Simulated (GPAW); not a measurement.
# How the form of the self-energy moves the gap of Ga2O3 (C2/m)

How much does the gap of Ga2O3 (C2/m) depend on the approximation to the self-energy?

Calculated with GPAW 26.7.0; PBE and many-body steps on it, plane waves.

**The experiments to reproduce.**

- Gap 4.91 eV: direct optical gap from Tauc plot, O2-annealed; optical transmittance, Tauc extrapolation; film (RF-sputtered polycrystalline film, 120 nm, annealed at 800 C for 40 min in O2) on 4H-SiC (“Influence of Annealing Atmosphere on the Characteristics of Ga2O3/4H-SiC n-n Heterojunction Diodes”, 2020, pmc:7013600).

- Gap 4.88 eV: optical direct gap from Tauc plot; optical transmission, Tauc plot; film (as-deposited 50 nm PLD film, (-201) oriented) on c-plane sapphire (“beta-phase (AlxGa1-x)2O3 thin film with Al composition more than 70%”, 2020, arxiv:2005.05799).

- Gap 4.5 eV: optical absorption edge from ellipsometry; spectroscopic ellipsometry; film (oxidised 75 nm GaSe layer, annealed at 800 C in oxygen) on Al2O3 (“Thin Ga2O3 Layers by Thermal Oxidation of van der Waals GaSe Nanostructures for Ultraviolet Photon Sensing”, 2024, pmc:11320379).

- Gap 5.01 eV: direct optical gap from Tauc plot, as-grown; optical transmittance, Tauc extrapolation; film (RF-sputtered film deposited at room temperature, 120 nm, not annealed, poorer crystallinity) on 4H-SiC (“Influence of Annealing Atmosphere on the Characteristics of Ga2O3/4H-SiC n-n Heterojunction Diodes”, 2020, pmc:7013600).

- Gap 4.65 eV: direct optical gap from Tauc extrapolation, as-deposited; optical transmittance, Tauc plot; film (polycrystalline sputtered film, about 164 nm, on sapphire, not annealed) on Al2O3 (0006) (“Effects of Post Annealing on Electrical Performance of Polycrystalline Ga2O3 Photodetector on Sapphire”, 2020, pmc:7206477).

This is a selection; 6 further reports are not listed.

Most raw output is cut from this account.

## 1. Starting point

It takes space group C2/m (No. 12, monoclinic). Conventional cell: a = 12.214 Å, b = 3.037 Å, c = 5.798 Å, α = 90.00°, β = 103.83°, γ = 90.00°. Ga has 4 O at 1.83 to 1.86 Å nearest. Nearest to Ga lie 6 O at 1.94 to 2.07 Å. Nearest to O lie 3 Ga at 1.83 to 1.94 Å. Nearest to O lie 4 Ga at 1.86 to 2.07 Å. Nearest to O lie 3 Ga at 1.83 to 1.94 Å. Farther neighbours and most contacts between anions are not listed.

Structure file:

```
Ga O
1.0
     6.10700   -1.51855    0.00000
     6.10700    1.51855    0.00000
    -1.38599    0.00000    5.63001
Ga O
4 6
Direct
  0.09050 0.09050 0.79460
  0.90950 0.90950 0.20540
  0.65866 0.65866 0.31402
  0.34134 0.34134 0.68598
  0.16450 0.16450 0.10980
  0.83550 0.83550 0.89020
  0.17330 0.17330 0.56320
  0.82670 0.82670 0.43680
  0.49590 0.49590 0.25660
  0.50410 0.50410 0.74340
```

The cell and positions come from the Crystallography Open Database and are kept as given unless a step says otherwise.

## 2. Empty states on the mesh, 4×4×4 mesh, 134 bands

This step: GPAW 26.7.0; DFT, PBE, plane waves, PAW.

The sums over transitions need many empty states on a uniform mesh; this step solves for them.

Contents of run.py:

```python
import json
import numpy as np
from gpaw.mpi import world
from gpaw import GPAW

calc = GPAW('gs.gpw').fixed_density(kpts={'size': (4, 4, 4), 'gamma': True},
    nbands=156,
    convergence={'bands': 134},
    txt='nscf.txt')
calc.write('full.gpw', mode='all')
res = {}
kpts = calc.get_ibz_k_points()
res['kpts'] = kpts
res['eigenvalues'] = [calc.get_eigenvalues(kpt=k) for k in range(len(kpts))]
res['n_electrons'] = calc.get_number_of_electrons()

if world.rank == 0:
    with open('result.json', 'w') as f:
        json.dump(res, f, default=lambda x: x.tolist())
```

Launch:

```sh
mpirun -n 4 gpaw python run.py
```

Elapsed: 2.5 min, on 4 MPI ranks of Arm Neoverse V1, shared host; peak memory 1.3 GiB; 9.9 min of CPU time.

This step gave:

- gap: 2.431 eV
- k of the valence top: 0.5, 0.5, 0.5
- k of the conduction bottom: 0, 0, 0
- least direct gap: 2.460 eV
- k points computed: 24
- lowest point of the top converged band, above the valence top: 51.5475 eV

On this mesh the gap is 2.431 eV.

## 3. G0W0, Godby-Needs plasmon pole

Now the one-shot GW correction: screening in the RPA, then the self-energy of the levels asked for.

This step: G0W0 with a vertex from the rALDA kernel on PBE, plane waves, PAW.

Contents of run.py:

```python
import json
import numpy as np
from gpaw.mpi import world
from gpaw.response.g0w0 import G0W0

gw = G0W0('full.gpw',
    filename='gw',
    kpts=[0, 23],
    bands=(22, 26),
    ecut=65,
    nbands=124,
    integrate_gamma='WS',
    ppa=True,
    xc='rALDA',
    fxc_mode=None,
    fxc_modes=['GWP', 'GWS', 'GWG'],
    do_GW_too=True)
gw.calculate()
res = {mode: {k: v for k, v in r.items() if k != 'sigma_eskwn'}
       for mode, r in gw.all_results.items()}

if world.rank == 0:
    with open('result.json', 'w') as f:
        json.dump(res, f, default=lambda x: x.tolist())
```

Launch:

```sh
mpirun -n 4 gpaw python run.py
```

It took 24 min on 4 MPI ranks; peak memory 9.2 GiB.

Numbers from this step:

```
gap with the vertex in the polarisability    : 4.071 eV
gap with the vertex in the self-energy       : 4.694 eV
gap with the vertex in both                  : 4.435 eV
G0W0 gap on the points computed              : 4.349 eV
least direct G0W0 gap on the computed points : 4.349 eV
Z at the valence top                         : 0.7877
Z at the conduction bottom                   : 0.8469
starting gap on the mesh                     : 2.431 eV
k of the valence top                         : 0.5, 0.5, 0.5
k of the conduction bottom                   : 0, 0, 0
```

The gap on the mesh goes from 2.43 eV to 4.35 eV, a correction of +1.92 eV.

## 4. G0W0 with rALDA vertex

run.py: that of step 3 with these lines changed.

```diff
@@ -9,4 +9,4 @@
     bands=(22, 26),
-    ecut=65,
-    nbands=124,
+    ecut=39,
+    nbands=57,
     integrate_gamma='WS',
@@ -14,5 +14,3 @@
     xc='rALDA',
-    fxc_mode=None,
-    fxc_modes=['GWP', 'GWS', 'GWG'],
-    do_GW_too=True)
+    fxc_mode='GWG')
 gw.calculate()
```

Launch:

```sh
mpirun -n 4 gpaw python run.py
```

It took 7.4 min on 4 MPI ranks; peak memory 4.7 GiB.

Numbers from this step:

```yaml
quasiparticle_gap_on_the_points_computed: 4.811 eV
least_direct_quasiparticle_gap_on_the_computed_points: 4.826 eV
z_at_the_valence_top: 0.7902
z_at_the_conduction_bottom: 0.8547
starting_gap_on_the_mesh: 2.431 eV
k_of_the_valence_top: 0.5, 0.5, 0.5
k_of_the_conduction_bottom: 0, 0, 0
```

Against G0W0 in GPAW (4×4×4 mesh, 124 bands, screening to 65 eV, Godby-Needs plasmon pole), the gap moves by +0.462 eV.

## 5. Side by side

Times are wall times on 4 MPI ranks of Arm Neoverse V1, shared host, good to a factor of about two.

```
                           run   mesh  bands  screening cutoff (eV)  DFT gap (eV)  gap on the mesh (eV)  direct (eV)     time
G0W0, Godby-Needs plasmon pole  4×4×4    124                     65         2.431                 4.349        4.349   24 min
        G0W0 with rALDA vertex  4×4×4     57                     39         2.431                 4.811        4.826  7.4 min
```

## 6. Summary of results

```json
{
 "G0W0, Godby-Needs plasmon pole": "4.349 eV",
 "G0W0 with rALDA vertex": "4.811 eV",
 "known limits": "not at the basis limit; no spin-orbit coupling"
}
```

In words: G0W0 with rALDA vertex: +0.462 eV against G0W0, Godby-Needs plasmon pole, at other bands or cutoff, so not like for like. With the rALDA kernel as a vertex the gap is 4.07 eV (in the polarisability), 4.69 eV (in the self-energy) and 4.44 eV (in both), against 4.35 eV without. Against experiment, by G0W0, Godby-Needs plasmon pole: the direct gap of 4.35 eV lies −0.56 eV from the measured 4.91 eV (direct, on 4H-SiC, 2020); the direct gap of 4.35 eV lies −0.53 eV from the measured 4.88 eV (direct, on c-plane sapphire, 2020); the gap of 4.35 eV lies −0.15 eV from the measured 4.5 eV (optical, on Al2O3, 2024); the direct gap of 4.35 eV lies −0.66 eV from the measured 5.01 eV (direct, on 4H-SiC, 2020); the direct gap of 4.35 eV lies −0.30 eV from the measured 4.65 eV (direct, on Al2O3 (0006), 2020). An exciton line or allowed optical edge lies below the quasiparticle gap by the binding energy; a forbidden edge can push the onset above it. These are gaps on the mesh, at modest bands and cutoff. The calculation has static nuclei and no excitons; a measured gap holds zero-point and thermal motion, which mostly lowers it. Bands and cutoff are finite, so the gap is not at the basis limit. The miss can reach some tenths of an eV and take either sign; the mesh is an error of its own. These stock PAW sets were not made for GW; the filled d or f shell of Ga lies in the frozen core, which bears on start and correction. In the G0W0 runs levels were corrected at 2 k points alone, so a gap called «on the mesh» is the least over those, and an edge elsewhere would be missed. Mesh or cutoff lie under what a gap needs, so these runs test behaviour and cost; their gaps are not to be quoted. The many-body steps are scalar-relativistic: spin-orbit coupling is not in them.

[Paths, hosts, dates, memory and timing lines, banners, echoed tables and standing remarks are left out of the program output.]

[Logs are printed without paths, hosts, clocks, repeated set-up lines and the standing remarks that a program may print on its own settings, such as how far it seeks lower states.]

[Runs of the session that timed out or met a known fault of the program may be left out.]

[Hosts, paths, dates, database ids (printed as entryN), source tags and the programs' standing remarks are cut or masked in the printed files.]
